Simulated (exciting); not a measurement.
BaTiO3 (Barioperovskite), space group Amm2, O K edge of atom 3, with 1 Ti at 1.93 Å and 1 Ti at 2.09 Å (linear, site symmetry m); the tensor is averaged over the atoms equivalent by symmetry. Method: exciting, all-electron LAPW+lo, LDA, exchange and screened direct term (singlet BSE), 4×3×3 shifted k points, 41 conduction bands, |G+q| up to 3 bohr⁻¹, full RPA screening with nempty = 65, Lorentzian half width 0.45 eV.

```
Ba Ti O
1.0
     3.98550    0.00000    0.00000
     0.00000    2.83690    2.84515
     0.00000   -2.83690    2.84515
Ba Ti O
1 1 3
Direct
  0.00000 0.00000 0.00000
  0.50000 0.51240 0.51240
  0.50000 0.99184 0.50524
  0.50000 0.50524 0.99184
  0.00000 0.48740 0.48740
```

Energy from the Kohn–Sham onset, core level to the lowest empty state found on the meshes used; scaled to the maximum of the polarisation mean:

```csv
E (eV),curve 1,curve 2,curve 3
-4.5,0.02,0.02,0.03
-4.0,0.03,0.03,0.04
-3.5,0.04,0.03,0.05
-3.0,0.05,0.04,0.06
-2.5,0.06,0.06,0.09
-2.0,0.09,0.08,0.14
-1.5,0.15,0.13,0.25
-1.0,0.31,0.27,0.60
-0.5,0.70,0.61,1.24
0.0,0.79,0.83,1.33
0.5,0.55,0.59,0.80
1.0,0.51,0.56,0.49
1.5,0.65,0.73,0.26
2.0,0.81,0.85,0.18
2.5,0.98,0.95,0.16
3.0,0.70,0.68,0.19
3.5,0.64,0.63,0.31
4.0,0.63,0.62,0.61
4.5,0.71,0.70,0.78
5.0,0.82,0.80,0.88
5.5,0.78,0.76,1.02
6.0,0.75,0.74,0.97
6.5,0.66,0.66,0.76
7.0,0.46,0.46,0.68
7.5,0.37,0.37,0.63
8.0,0.39,0.39,0.43
8.5,0.40,0.39,0.40
9.0,0.35,0.35,0.40
9.5,0.27,0.26,0.29
10.0,0.31,0.31,0.35
10.5,0.40,0.40,0.52
11.0,0.35,0.35,0.49
11.5,0.41,0.41,0.36
12.0,0.46,0.47,0.29
12.5,0.67,0.67,0.34
13.0,0.72,0.70,0.29
13.5,0.84,0.79,0.34
14.0,0.64,0.61,0.40
14.5,0.55,0.55,0.36
15.0,0.42,0.44,0.37
15.5,0.32,0.35,0.36
16.0,0.24,0.26,0.34
16.5,0.19,0.20,0.24
17.0,0.16,0.17,0.19
17.5,0.18,0.18,0.22
18.0,0.22,0.22,0.27
18.5,0.25,0.26,0.27
19.0,0.24,0.25,0.31
19.5,0.23,0.24,0.34
20.0,0.19,0.19,0.35
20.5,0.24,0.24,0.53
21.0,0.20,0.20,0.36
21.5,0.21,0.22,0.27
22.0,0.21,0.22,0.28
22.5,0.16,0.17,0.22
23.0,0.15,0.15,0.15
23.5,0.15,0.15,0.14
24.0,0.13,0.13,0.13
24.5,0.10,0.11,0.11
25.0,0.10,0.10,0.10
25.5,0.11,0.11,0.11
26.0,0.10,0.11,0.12
```

The curves are the diagonal elements of Im ε for ε ∥ a, ∥ b and ∥ c. Which is which?

Curve 1: ε ∥ c, maxima 2.3 eV (1.02), 5.0 eV (0.82) and 13.4 eV (0.88); 6 lower ones aren't listed. Curve 2: ε ∥ b, maxima -0.1 eV (0.83), 2.3 eV (1.00) and 13.4 eV (0.83); 7 lower ones aren't listed. Curve 3: ε ∥ a, maxima -0.1 eV (1.37), 5.5 eV (1.03) and 10.7 eV (0.55); 6 lower ones aren't listed. A K edge probes the empty p states along ε, which follow the bonds' lengths and directions.

Wall times of the underlying runs (exciting, LDA, LAPW, BaTiO3, 5 atoms), all on 2 MPI ranks of Arm Neoverse V1, shared host:

| run | k-mesh | empty bands | wall time |
| --- | --- | --- | --- |
| SCF | 4×4×4 | – | 5.2 min |
| core-level BSE, from stored matrix elements | 4×3×3 | 41 | 19 min |

Each time is that of one step. Some steps read the files of earlier runs, which need not all be listed here.

[Banner, clock and machine lines of the logs are left out without a mark of their own.]

[Logs are printed without paths, hosts, clocks, repeated set-up lines and the standing remarks that a program may print on its own settings, such as how far it seeks lower states.]

[Hosts, paths, dates, database ids (printed as entryN), source tags and the programs' standing remarks are cut or masked in the printed files.]
